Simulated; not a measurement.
## Charge state 0 of Mg_i (void) in C (Fd-3m)

How does the lattice of C (Fd-3m) respond to Mg_i (void) at charge 0, and which states lie at the filling edge? The model is a cell of 128 host atoms with 1 Mg put in.

Method: plane-wave PAW DFT, PBEsol; relaxation and single points of a defect supercell.

## Step 1: The starting structure

The cell holds 129 atoms: 128 C and 1 Mg. Cell: a = 10.052 Å, b = 10.052 Å, c = 10.052 Å, α = 60.0°, β = 60.0°, γ = 60.0°. It derives from C (space group Fd-3m). Nearest the centre at fractional (0.188, 0.688, 0.688): Mg129 at 0.00 Å, C61 at 1.54 Å, C55 at 1.54 Å, C31 at 1.54 Å, C63 at 1.54 Å, C54 at 1.78 Å, C56 at 1.78 Å, C62 at 1.78 Å.

Screening for the image-charge correction: ε∞ = 5.87, ε0 = 5.87, from a response run on this crystal (DFPT, PBEsol) at that run's own cell.

The cell's shortest repeat is 10.1 Å.

## Step 2: Relaxing the atoms, PBEsol

Random displacements of about 0.05 Å break the site symmetry at the start, so that the relaxation can reach a distorted minimum if there is one. Forces are taken at one point at (¼, ¼, ¼).

The input, q0.relax/input.yaml:

```yaml
crystal:
  lattice:
    - [0.0, 7.10752372, 7.10752372]
    - [7.10752372, 0.0, 7.10752372]
    - [7.10752372, 7.10752372, 0.0]
  atoms:
    - { symbol: C, position: [0.0, 0.0, 0.0] }
    - { symbol: C, position: [0.0625, 0.0625, 0.0625] }
[... 2 atom lines left out ...]
    - { symbol: C, position: [0.0, 0.0, 0.5] }
    - { symbol: C, position: [0.0625, 0.0625, 0.5625] }
    - { symbol: C, position: [0.0, 0.0, 0.75] }
[... 9 atom lines left out ...]
    - { symbol: C, position: [0.0, 0.5, 0.0] }
    - { symbol: C, position: [0.0625, 0.5625, 0.0625] }
[... 3 atom lines left out ...]
    - { symbol: C, position: [0.0625, 0.5625, 0.5625] }
    - { symbol: C, position: [0.0, 0.5, 0.75] }
    - { symbol: C, position: [0.0625, 0.5625, 0.8125] }
    - { symbol: C, position: [0.0, 0.75, 0.0] }
[... 3 atom lines left out ...]
    - { symbol: C, position: [0.0, 0.75, 0.5] }
    - { symbol: C, position: [0.0625, 0.8125, 0.5625] }
    - { symbol: C, position: [0.0, 0.75, 0.75] }
    - { symbol: C, position: [0.0625, 0.8125, 0.8125] }
[... 2 atom lines left out ...]
    - { symbol: C, position: [0.25, 0.0, 0.25] }
[... 1 atom line left out ...]
    - { symbol: C, position: [0.25, 0.0, 0.5] }
[... 1 atom line left out ...]
    - { symbol: C, position: [0.25, 0.0, 0.75] }
[... 1 atom line left out ...]
    - { symbol: C, position: [0.25, 0.25, 0.0] }
[... 5 atom lines left out ...]
    - { symbol: C, position: [0.25, 0.25, 0.75] }
    - { symbol: C, position: [0.3125, 0.3125, 0.8125] }
    - { symbol: C, position: [0.25, 0.5, 0.0] }
[... 3 atom lines left out ...]
    - { symbol: C, position: [0.25, 0.5, 0.5] }
    - { symbol: C, position: [0.3125, 0.5625, 0.5625] }
    - { symbol: C, position: [0.25, 0.5, 0.75] }
    - { symbol: C, position: [0.3125, 0.5625, 0.8125] }
    - { symbol: C, position: [0.25, 0.75, 0.0] }
[... 1 atom line left out ...]
    - { symbol: C, position: [0.25, 0.75, 0.25] }
    - { symbol: C, position: [0.3125, 0.8125, 0.3125] }
    - { symbol: C, position: [0.25, 0.75, 0.5] }
    - { symbol: C, position: [0.3125, 0.8125, 0.5625] }
    - { symbol: C, position: [0.25, 0.75, 0.75] }
    - { symbol: C, position: [0.3125, 0.8125, 0.8125] }
[... 14 atom lines left out ...]
    - { symbol: C, position: [0.5, 0.25, 0.75] }
[... 5 atom lines left out ...]
    - { symbol: C, position: [0.5, 0.5, 0.5] }
    - { symbol: C, position: [0.5625, 0.5625, 0.5625] }
    - { symbol: C, position: [0.5, 0.5, 0.75] }
[... 3 atom lines left out ...]
    - { symbol: C, position: [0.5, 0.75, 0.25] }
[... 1 atom line left out ...]
    - { symbol: C, position: [0.5, 0.75, 0.5] }
[... 1 atom line left out ...]
    - { symbol: C, position: [0.5, 0.75, 0.75] }
[... 6 atom lines left out ...]
    - { symbol: C, position: [0.8125, 0.0625, 0.5625] }
    - { symbol: C, position: [0.75, 0.0, 0.75] }
[... 10 atom lines left out ...]
    - { symbol: C, position: [0.8125, 0.5625, 0.0625] }
[... 6 atom lines left out ...]
    - { symbol: C, position: [0.75, 0.75, 0.0] }
[... 5 atom lines left out ...]
    - { symbol: C, position: [0.75, 0.75, 0.75] }
    - { symbol: C, position: [0.8125, 0.8125, 0.8125] }
    - { symbol: Mg, position: [0.1875, 0.6875, 0.6875] }
  host:
    repeats: [4, 4, 4]
    atoms:
      - { symbol: C, position: [0.0, 0.0, 0.0] }
      - { symbol: C, position: [0.25, 0.25, 0.25] }
basis:
  ecutwfc: 420
  xc_grid: 2
hamiltonian:
  xc: pbesol
  pseudopotentials: { kind: paw, paw: { folder: soft_1 }, xc_functional: pbe }
kpoints:
  mp_grid: { grid: [1, 1, 1], shift: [0.25, 0.25, 0.25] }
scf:
  occupations: { method: fixed }
  max_iter: 100
output:
  forces: true
  charged_corrections:
    epsilon: 5.87
    static_epsilon: 5.87
    defect_position: [0.1875, 0.6875, 0.6875]
relax:
  f_tol: 0.02
  max_steps: 80
  random_displacement: { amplitude: 0.05, seed: 9304 }
checkpoint:
  write: "../q0.relax.run"
  compress: false
  write_wavefunctions: true
  write_every: 100000
```

Started as:

```
$ dft run input.yaml --threads 4 --pin off --max-ram 7536MiB --backend cpu --events-out ev --progress --plain --runs-dir out
```

Numbers of over 12 decimals in the logs are rounded to 6 here.

What it wrote:

```text
[... repeated set-up lines and file paths are left out, and long positions are rounded to six places ...]
Engine: dft, aarch64-unknown-linux-gnu
Pseudopotentials: kind: paw
Pseudopotential: C, paw, valence charge 4, recommended cutoff 420 eV (normal), soft_1/C.paw
Pseudopotential: Mg, paw, valence charge 10, recommended cutoff 420 eV (normal), soft_1/Mg.paw
Functional definition: PBEsol
  exchange = pbesol_x
  correlation = pbesol_c
Crystal: 129 atoms, lattice volume = 718.100 Å³
Basis set: ecut = 420 eV, 14163 PW (Γ), exchange–correlation on 144×144×144 points (8 copies of the dense FFT grid, shifted against one another)
Bands: 390, of which v1, the nominal top of the filled ones, is band 261 counted from 1 (260 counted from 0)
Symmetry: 1 space group operations
k-points: 1
Non-local potential: C, projectors of the file, l = 0: 2, l = 1: 2, l = 2: 1
Non-local potential: Mg, projectors of the file, l = 0: 3, l = 1: 2, l = 2: 1
PAW form: soft (Blöchl's): semilocal exchange-correlation on the pseudo side does not see the compensation charge
PAW frozen core: C, regenerated for the run's functional, and the local potential with it (the file was generated under x = pbe(κ = 0.804, μ = 0.219515), c = pbe(β = 0.066725))
PAW frozen core: Mg, regenerated for the run's functional, and the local potential with it (the file was generated under x = pbe(κ = 0.804, μ = 0.219515), c = pbe(β = 0.066725))
PAW one-centre angular grid: C, 110 points (default); XC on 64 Gauss nodes
PAW one-centre angular grid: Mg, 110 points (default); XC on 64 Gauss nodes
Initial density: superposition of atomic densities (chi_scale 0.1, normalization cell, long waves kept (reshape's long-wave potential 0.32 eV rms))
Initial wavefunctions: pseudopotential atomic-orbital guess
Functional: x = pbesol(κ = 0.804, μ = 0.123457), c = pbesol(β = 0.046)
SCF iter   1: F=—  HF=-33493.416934 eV  |F-HF|=—  |Δ(HF+E_count)|=         —  Δρ=1.44e-1  dr2=1.27e2  ethr=3.10e-3  ⟨swp⟩=5.0  Hψ=1319  notcnv=0  defer=127
preconditioner: auto → Resta (q_TF=auto, 2.587 Å⁻¹)  ε∞=4.3  [insulator: Δε(μ)=0.207 eV  Ē_g=17.188 eV  n_scr=180 (ndim 8)  ℏωp=31.4 eV  f_vac=0.000  ε∞_Penn≈4.3]
SCF iter   2: F=—  HF=-33460.013295 eV  |F-HF|=—  |Δ(HF+E_count)|=    3.34e1  Δρ=7.70e-2  dr2=3.26e1  ethr=3.10e-3  ⟨swp⟩=3.0  Hψ=665  notcnv=0  defer=127
SCF iter   3: F=—  HF=-33447.780320 eV  |F-HF|=—  |Δ(HF+E_count)|=    1.22e1  Δρ=1.17e-2  dr2=9.70e-1  ethr=3.10e-3  ⟨swp⟩=2.0  Hψ=659  notcnv=0  defer=125
SCF iter   4: F=—  HF=-33447.691954 eV  |F-HF|=—  |Δ(HF+E_count)|=   8.84e-2  Δρ=4.03e-3  dr2=8.92e-2  ethr=1.86e-4  ⟨swp⟩=4.0  Hψ=470  notcnv=0  defer=127
SCF iter   5: F=—  HF=-33447.712026 eV  |F-HF|=—  |Δ(HF+E_count)|=   2.01e-2  Δρ=2.09e-3  dr2=3.58e-2  ethr=1.71e-5  ⟨swp⟩=3.0  Hψ=460  notcnv=0  defer=127
SCF iter   6: F=—  HF=-33447.713381 eV  |F-HF|=—  |Δ(HF+E_count)|=   1.35e-3  Δρ=1.00e-3  dr2=1.24e-2  ethr=6.87e-6  ⟨swp⟩=3.0  Hψ=410  notcnv=0  defer=127
SCF iter   7: F=—  HF=-33447.712686 eV  |F-HF|=—  |Δ(HF+E_count)|=   6.95e-4  Δρ=2.87e-4  dr2=6.26e-4  ethr=2.38e-6  ⟨swp⟩=2.0  Hψ=267  notcnv=0  defer=127
SCF iter   8: F=—  HF=-33447.712053 eV  |F-HF|=—  |Δ(HF+E_count)|=   6.33e-4  Δρ=6.50e-5  dr2=1.60e-5  ethr=1.20e-7  ⟨swp⟩=3.0  Hψ=647  notcnv=0  defer=125
SCF iter   9: F=-33447.712065 eV  HF=-33447.712065 eV  |F-HF|=5.55e-7  |Δ(HF+E_count)|=   1.21e-5  Δρ=1.83e-5  dr2=2.20e-6  ethr=1.92e-9  ⟨swp⟩=4.0  Hψ=962  notcnv=0
SCF 1 converged in 9 iterations: F = -33447.712065 eV  dr2 = 2.20e-6
  greatest PAW one-centre occupation: 1.009 electrons in one spin orbital (limit 2), on the Mg atom at site 128 (counted from 0), in its partial waves of l = 1
relax step   1: F+E_penalty+E_count = -33447.71206451 eV  Δ(F+E_penalty+E_count) = +0.000e0 eV  max|allowed force component| = 1.128e1 eV/Å  Δτ_max = 0.0000 Å  (9 SCF iters, dr2 threshold 1.00e-5 eV, accepted)
[... the SCF cycles and remarks between the steps are left out from here to the last step ...]
relax step   2: F+E_penalty+E_count = -33457.47539023 eV  Δ(F+E_penalty+E_count) = -9.763e0 eV  max|allowed force component| = 6.899e0 eV/Å  Δτ_max = 0.0924 Å  (6 SCF iters, dr2 threshold 1.00e-4 eV, accepted)
relax step   3: F+E_penalty+E_count = -33461.86249128 eV  Δ(F+E_penalty+E_count) = -4.387e0 eV  max|allowed force component| = 4.100e0 eV/Å  Δτ_max = 0.2000 Å  (7 SCF iters, dr2 threshold 1.00e-4 eV, accepted)
relax step   4: F+E_penalty+E_count = -33462.46514299 eV  Δ(F+E_penalty+E_count) = -6.027e-1 eV  max|allowed force component| = 2.560e0 eV/Å  Δτ_max = 0.2000 Å  (7 SCF iters, dr2 threshold 1.00e-4 eV, accepted)
relax step   5: F+E_penalty+E_count = -33462.91073460 eV  Δ(F+E_penalty+E_count) = -4.456e-1 eV  max|allowed force component| = 1.301e0 eV/Å  Δτ_max = 0.0770 Å  (6 SCF iters, dr2 threshold 1.00e-4 eV, accepted)
relax step   6: F+E_penalty+E_count = -33462.88619352 eV  Δ(F+E_penalty+E_count) = +2.454e-2 eV  max|allowed force component| = 2.473e0 eV/Å  Δτ_max = 0.2000 Å  (6 SCF iters, dr2 threshold 1.00e-4 eV, rejected (line search))
relax step   7: F+E_penalty+E_count = -33463.15465038 eV  Δ(F+E_penalty+E_count) = -2.439e-1 eV  max|allowed force component| = 5.784e-1 eV/Å  Δτ_max = 0.0963 Å  (8 SCF iters, accepted)
relax step   8: F+E_penalty+E_count = -33463.16654992 eV  Δ(F+E_penalty+E_count) = -1.190e-2 eV  max|allowed force component| = 4.707e-1 eV/Å  Δτ_max = 0.0521 Å  (6 SCF iters, dr2 threshold 6.61e-5 eV, accepted)
relax step   9: F+E_penalty+E_count = -33463.04217630 eV  Δ(F+E_penalty+E_count) = +1.244e-1 eV  max|allowed force component| = 1.165e0 eV/Å  Δτ_max = 0.1500 Å  (7 SCF iters, dr2 threshold 4.38e-5 eV, rejected (line search))
relax step  10: F+E_penalty+E_count = -33463.18290304 eV  Δ(F+E_penalty+E_count) = -1.635e-2 eV  max|allowed force component| = 3.555e-1 eV/Å  Δτ_max = 0.0523 Å  (10 SCF iters, accepted)
relax step  11: F+E_penalty+E_count = -33463.18520948 eV  Δ(F+E_penalty+E_count) = -2.306e-3 eV  max|allowed force component| = 1.450e-1 eV/Å  Δτ_max = 0.0072 Å  (5 SCF iters, dr2 threshold 7.21e-5 eV, accepted)
relax step  12: F+E_penalty+E_count = -33463.24169029 eV  Δ(F+E_penalty+E_count) = -5.648e-2 eV  max|allowed force component| = 1.209e0 eV/Å  Δτ_max = 0.1125 Å  (6 SCF iters, dr2 threshold 3.50e-6 eV, accepted)
relax step  13: F+E_penalty+E_count = -33463.42316309 eV  Δ(F+E_penalty+E_count) = -1.815e-1 eV  max|allowed force component| = 8.929e-1 eV/Å  Δτ_max = 0.0955 Å  (5 SCF iters, dr2 threshold 1.00e-4 eV, accepted)
relax step  14: F+E_penalty+E_count = -33463.47332967 eV  Δ(F+E_penalty+E_count) = -5.017e-2 eV  max|allowed force component| = 3.543e-1 eV/Å  Δτ_max = 0.0574 Å  (5 SCF iters, dr2 threshold 1.00e-4 eV, accepted)
relax step  15: F+E_penalty+E_count = -33463.48815938 eV  Δ(F+E_penalty+E_count) = -1.483e-2 eV  max|allowed force component| = 2.098e-1 eV/Å  Δτ_max = 0.0138 Å  (4 SCF iters, dr2 threshold 1.98e-5 eV, accepted)
relax step  16: F+E_penalty+E_count = -33463.49032136 eV  Δ(F+E_penalty+E_count) = -2.162e-3 eV  max|allowed force component| = 6.528e-2 eV/Å  Δτ_max = 0.0030 Å  (4 SCF iters, dr2 threshold 6.93e-6 eV, accepted)
relax step  17: F+E_penalty+E_count = -33463.49070033 eV  Δ(F+E_penalty+E_count) = -3.790e-4 eV  max|allowed force component| = 4.388e-2 eV/Å  Δτ_max = 0.0018 Å  (4 SCF iters, dr2 threshold 4.13e-7 eV, accepted)
relax step  18: F+E_penalty+E_count = -33463.48944351 eV  Δ(F+E_penalty+E_count) = +1.257e-3 eV  max|allowed force component| = 2.462e-1 eV/Å  Δτ_max = 0.0066 Å  (5 SCF iters, rejected (line search))
relax step  19: F+E_penalty+E_count = -33463.49102303 eV  Δ(F+E_penalty+E_count) = -3.227e-4 eV  max|allowed force component| = 3.211e-2 eV/Å  Δτ_max = 0.0032 Å  (5 SCF iters, accepted)
relax step  20: F+E_penalty+E_count = -33463.49105389 eV  Δ(F+E_penalty+E_count) = -3.086e-5 eV  max|allowed force component| = 5.249e-2 eV/Å  Δτ_max = 0.0062 Å  (4 SCF iters, dr2 threshold 4.66e-7 eV, accepted)
relax step  21: F+E_penalty+E_count = -33463.49123846 eV  Δ(F+E_penalty+E_count) = -1.846e-4 eV  max|allowed force component| = 2.580e-2 eV/Å  Δτ_max = 0.0015 Å  (3 SCF iters, dr2 threshold 1.48e-6 eV, accepted)
SCF iter   1: F=—  HF=-33463.491977 eV  |F-HF|=—  |Δ(HF+E_count)|=         —  Δρ=7.38e-5  dr2=3.57e-5  ethr=4.46e-8  ⟨swp⟩=5.0  Hψ=738  notcnv=0  defer=127
SCF iter   2: F=—  HF=-33463.491249 eV  |F-HF|=—  |Δ(HF+E_count)|=   7.28e-4  Δρ=3.38e-5  dr2=5.13e-6  ethr=6.83e-9  ⟨swp⟩=2.0  Hψ=449  notcnv=0  defer=121
SCF iter   3: F=—  HF=-33463.491247 eV  |F-HF|=—  |Δ(HF+E_count)|=   1.51e-6  Δρ=7.24e-6  dr2=2.18e-7  ethr=9.82e-10  ⟨swp⟩=3.0  Hψ=530  notcnv=0  defer=121
SCF iter   4: F=-33463.491247 eV  HF=-33463.491247 eV  |F-HF|=5.45e-9  |Δ(HF+E_count)|=   4.58e-8  Δρ=1.67e-6  dr2=1.40e-8  ethr=1.92e-11  ⟨swp⟩=5.0  Hψ=1178  notcnv=0
SCF 22 converged in 4 iterations: F = -33463.491247 eV  dr2 = 1.40e-8
relax step  22: F+E_penalty+E_count = -33463.49124698 eV  Δ(F+E_penalty+E_count) = -8.515e-6 eV  max|allowed force component| = 1.328e-2 eV/Å  Δτ_max = 0.0009 Å  (4 SCF iters, accepted)
NSCF: frozen V_eff on 1 k-points
the band table was solved once a step of the walk had ended and its energy, with any forces and stress, was formed, with the checks that follow a solve (1862 applications of the Hamiltonian). They found nothing against the state; [...]
SCF converged after 4 iterations
Free energy (F): -33463.491247 eV
Harris-Foulkes:  -33463.491247 eV  (|F-HF|=5.45e-9)
Internal energy: -33463.491247 eV  (E = F + TS)
E sigma→0 (E₀):  -33463.491247 eV
Fermi energy:    16.240269 eV
--- Per-component energies (eV) ---
  E_band       = 2118.491720
  E_kinetic    = 11672.195035
  E_local      = -8735.592106  (includes V_loc(G=0)·N_el)
  E_nonlocal   = 3143.637810
  E_hartree    = 2329.296440
  E_xc         = -6120.885535
  E_vxc        = -7586.121736  (∫ρ·V_xc dr)
  E_paw        = -12586.997626  (= ΣΔE_a)
  E_vpaw       = -1034.221971  (= ΣTr[D̂ρ^β])
  E_aug_tail   = 0.002457  (compensation charges beyond the density's cutoff)
  E_ewald      = -23167.907447
  E_core_change = 2.759725  (= ΣΔE_core)
  E_smearing   = -0.000000  (= −TS)
  E_closure    = 0.000000  (closes the sum)
  Σ components = -33463.491247   (vs F -33463.491247, Δ=0.00e0)
--- Forces (eV/Å), atoms counted from 1 ---
  atom   1  C     -0.00099676    -0.00012048     0.00070087
  atom   2  C     -0.00040557     0.00012326    -0.00074694
  [... 27 atoms left out ...]
  atom  30  C      0.00225325     0.00007726     0.00231295
  atom  31  C     -0.00380844     0.00128253     0.00040165
  atom  32  C      0.00841895    -0.00290542     0.00176138
  [... 21 atoms left out ...]
  atom  54  C      0.00080928     0.00201445    -0.00055406
  atom  55  C      0.00166475    -0.00055520     0.00397018
  atom  56  C     -0.00427701     0.00178639    -0.00125557
  [... 4 atoms left out ...]
  atom  61  C      0.00299055     0.00191630     0.00148890
  atom  62  C     -0.00341031    -0.00421372     0.00319547
  atom  63  C      0.01231542     0.01309886     0.01328410
  [... 65 atoms left out ...]
  atom 129  Mg    -0.00483202    -0.00739606    -0.01153803
  max |Σ_I F_I| component: 4.94e-5 eV/Å
--- Band table (eV) ---
  k-point 0: bands = ["-60.0951", "-27.2740", "-27.1612", "-27.0115", [... 382 left out ...] "24.5948", "24.6191", "24.6505", "24.6794"]
--- Relaxed structure (22 steps of the walk, 19 accepted, 0 SCFs on fresh bases) ---
  F+E_penalty+E_count = -33463.49124698 eV   max|allowed force component| = 1.328e-2 eV/Å
  atoms:
    - { symbol: C, position: [-0.001035, 0.001611, -0.000247] }
    - { symbol: C, position: [0.061958, 0.062484, 0.062676] }
    [... 27 atoms left out ...]
    - { symbol: C, position: [0.058489, 0.815881, 0.558605] }
    - { symbol: C, position: [-0.012480, 0.754784, 0.751642] }
    - { symbol: C, position: [0.056535, 0.833225, 0.813454] }
    [... 21 atoms left out ...]
    - { symbol: C, position: [0.318049, 0.553051, 0.557373] }
    - { symbol: C, position: [0.261737, 0.466031, 0.761922] }
    - { symbol: C, position: [0.330027, 0.512978, 0.830191] }
    [... 4 atoms left out ...]
    - { symbol: C, position: [0.251491, 0.754773, 0.487593] }
    - { symbol: C, position: [0.313337, 0.833286, 0.556684] }
    - { symbol: C, position: [0.236460, 0.810033, 0.736589] }
    [... 65 atoms left out ...]
    - { symbol: Mg, position: [0.206372, 0.675382, 0.706362] }
```

Wall time 4.6 min (4 threads of Arm Neoverse V2, shared host); peak memory 1.9 GiB; 17 min of CPU time.

Relaxation path:

| step | energy less that of the first step (eV) | largest force component (eV/Å) |
| --- | --- | --- |
| 1 | 0.0000 | 11.2809 |
| 2 | -9.7633 | 6.8995 |
| 3 | -14.1504 | 4.1003 |
| 4 | -14.7531 | 2.5598 |
| 5 | -15.1987 | 1.3012 |
| 6 | -15.1741 | 2.4733 |
| 7 | -15.4426 | 0.5784 |
| 8 | -15.4545 | 0.4707 |
| 9 | -15.3301 | 1.1652 |
| 10 | -15.4708 | 0.3555 |
| 11 | -15.4731 | 0.1450 |
| 12 | -15.5296 | 1.2089 |
| 13 | -15.7111 | 0.8929 |
| 14 | -15.7613 | 0.3543 |
| 15 | -15.7761 | 0.2098 |
| 16 | -15.7783 | 0.0653 |
| 17 | -15.7786 | 0.0439 |
| 18 | -15.7774 | 0.2462 |
| 19 | -15.7790 | 0.0321 |
| 20 | -15.7790 | 0.0525 |
| 21 | -15.7792 | 0.0258 |
| 22 | -15.7792 | 0.0133 |

Relaxation steps 6, 9, 18 were tried and not accepted.

The atoms that moved most (Å, from the sites as typed, ahead of the random displacement, the mean shift of all atoms taken out):

| atom | dx | dy | dz | length |
| --- | --- | --- | --- | --- |
| C63 | 0.333 | -0.188 | 0.333 | 0.506 |
| C56 | -0.225 | 0.254 | -0.225 | 0.407 |
| Mg129 | 0.049 | 0.272 | 0.050 | 0.281 |
| C55 | -0.155 | 0.172 | -0.156 | 0.279 |
| C62 | 0.108 | -0.031 | 0.156 | 0.192 |
| C32 | 0.155 | -0.032 | 0.107 | 0.191 |
| C48 | -0.094 | 0.061 | -0.094 | 0.146 |
| C64 | 0.080 | 0.012 | 0.080 | 0.113 |

The largest force component ends at 0.0133 eV/Å, within the tolerance of 0.02 eV/Å. The energy fell by 15.78 eV, counted from the randomly displaced start.

Neighbours of Mg129 at the end:

| atom | distance (Å) |
| --- | --- |
| C63 | 1.711 |
| C55 | 1.736 |
| C56 | 1.801 |
| C61 | 1.813 |
| C31 | 1.814 |
| C62 | 1.908 |
| C32 | 1.908 |
| C54 | 1.948 |
| C24 | 1.949 |

Among the bonds that opened: C56–C63 1.54 to 2.44 Å.

[end of part 1 of 2]

[Logs are printed without paths, hosts, clocks, repeated set-up lines and the standing remarks that a program may print on its own settings, such as how far it seeks lower states.]

[Hosts, paths, dates, database ids (printed as entryN), source tags and the programs' standing remarks are cut or masked in the printed files.]

[A defect's name tells the site on which it was built; relaxed atoms can leave that site.]

[For some hosts the program warned that the k-mesh of the response run may be too coarse for force constants and the static dielectric constant; such warnings are not shown here.]
